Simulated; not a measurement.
# Calculated records

```cif
data_mgo
_symmetry_space_group_name_H-M 'Fm-3m'
_symmetry_Int_Tables_number 225
_cell_length_a 4.1592
_cell_length_b 4.1592
_cell_length_c 4.1592
_cell_angle_alpha 90.000
_cell_angle_beta 90.000
_cell_angle_gamma 90.000
_cell_volume 71.95
loop_
_atom_site_label
_atom_site_type_symbol
_atom_site_symmetry_multiplicity
_atom_site_Wyckoff_symbol
_atom_site_fract_x
_atom_site_fract_y
_atom_site_fract_z
_atom_site_occupancy
Mg1 Mg 4 a 0.00000 0.00000 0.00000 1
O1 O 4 b 0.50000 0.00000 0.00000 1
_calc_subject 'MgO (Periclase, Fm-3m): from the cell to its phonons'
_calc_method 'DFT LDA, scalar-relativistic, plane waves, PAW'
_calc_program 'unnamed code'
_calc_settings_of_one_run 'cutoff 420 eV, 8×8×8 k-mesh, 4×4×4 q-mesh, fixed occupations'
_calc_cost '4 runs, 2.1 min in all on 4 threads of Arm Neoverse N1, shared host (the runs of this entry)'
_calc_notes 'The database entry behind the starting cell differs from later determinations by our own check (about 0.1 % long). With the macroscopic field of the longitudinal modes the top of the zone-centre spectrum lies at 715 cm⁻¹, against 408 cm⁻¹ without it. These are harmonic frequencies at zero temperature: anharmonic shifts, linewidths and thermal expansion are left out.'
_calc_space_group_after_relaxation_within_0p01_a 'Fm-3m'
_calc_volume_per_atom '8.99 Å³'
_calc_gap_on_the_k_mesh '5.03 eV'
_calc_highest_optical_mode_at_the_zone_centre_no_lo_to_term '408 cm⁻¹'
_calc_top_of_the_zone_centre_spectrum_with_the_field '715 cm⁻¹'
_calc_lowest_optical_zone_centre_mode '408 cm⁻¹'
_calc_mean_high_frequency_dielectric_constant '3.18'
_calc_mean_static_dielectric_constant '9.76'
_calc_largest_born_charge_third_of_the_trace '1.97 e'
_calc_lowest_mode_on_the_q_mesh_acoustic_modes_at_gamma_apart '187 cm⁻¹'
_calc_highest_frequency_on_the_path_or_at_a_solved_wavevector '715 cm⁻¹'
_calc_zero_point_energy_per_atom '75.1 meV'
_calc_heat_capacity_at_300_k '18.3 J/(mol atoms K)'
_calc_vibrational_entropy_at_300_k '13.4 J/(mol atoms K)'
_calc_debye_temperature_second_moment '780 K'
_calc_imaginary_modes_on_the_4x4x4_q_mesh 'none'
```

```cif
data_au
_symmetry_space_group_name_H-M 'Fm-3m'
_symmetry_Int_Tables_number 225
_cell_length_a 4.0482
_cell_length_b 4.0482
_cell_length_c 4.0482
_cell_angle_alpha 90.000
_cell_angle_beta 90.000
_cell_angle_gamma 90.000
_cell_volume 66.34
loop_
_atom_site_label
_atom_site_type_symbol
_atom_site_symmetry_multiplicity
_atom_site_Wyckoff_symbol
_atom_site_fract_x
_atom_site_fract_y
_atom_site_fract_z
_atom_site_occupancy
Au1 Au 4 a 0.00000 0.00000 0.00000 1
_calc_subject 'Au (Fm-3m, 1 atom in the cell): from the cell to its phonons'
_calc_method 'DFT LDA, scalar-relativistic, plane waves, PAW'
_calc_program 'unnamed code'
_calc_settings_of_one_run 'cutoff 420 eV, 16×16×16 k-mesh, 4×4×4 q-mesh, Methfessel-Paxton occupations, smearing width 0.15 eV'
_calc_cost '3 runs, 3.6 min in all on 4 threads of Arm Neoverse N1, shared host (the runs of this entry)'
_calc_notes 'The database entry behind the starting cell differs from later determinations by our own check (0.1 to 0.3 % short, probably kX units). With no gap, or one that is small against the smearing, the frequencies hang on the k mesh and the smearing, most of all near Kohn anomalies. Spin-orbit coupling is left out, which can matter for the heavy elements here. These are harmonic frequencies at zero temperature: anharmonic shifts, linewidths and thermal expansion are left out.'
_calc_space_group_after_relaxation_within_0p01_a 'Fm-3m'
_calc_volume_per_atom '16.6 Å³'
_calc_electronic_character 'no gap on this mesh'
_calc_lowest_mode_on_the_q_mesh_acoustic_modes_at_gamma_apart '38.5 cm⁻¹'
_calc_highest_frequency_on_the_path_or_at_a_solved_wavevector '160 cm⁻¹'
_calc_zero_point_energy_per_atom '17.2 meV'
_calc_heat_capacity_at_300_k '24.5 J/(mol atoms K)'
_calc_vibrational_entropy_at_300_k '47.5 J/(mol atoms K)'
_calc_debye_temperature_second_moment '184 K'
_calc_imaginary_modes_on_the_4x4x4_q_mesh 'none'
```

[Logs are printed without paths, hosts, clocks, repeated set-up lines and the standing remarks that a program may print on its own settings, such as how far it seeks lower states.]

[Hosts, paths, dates, database ids (printed as entryN), source tags and the programs' standing remarks are cut or masked in the printed files.]
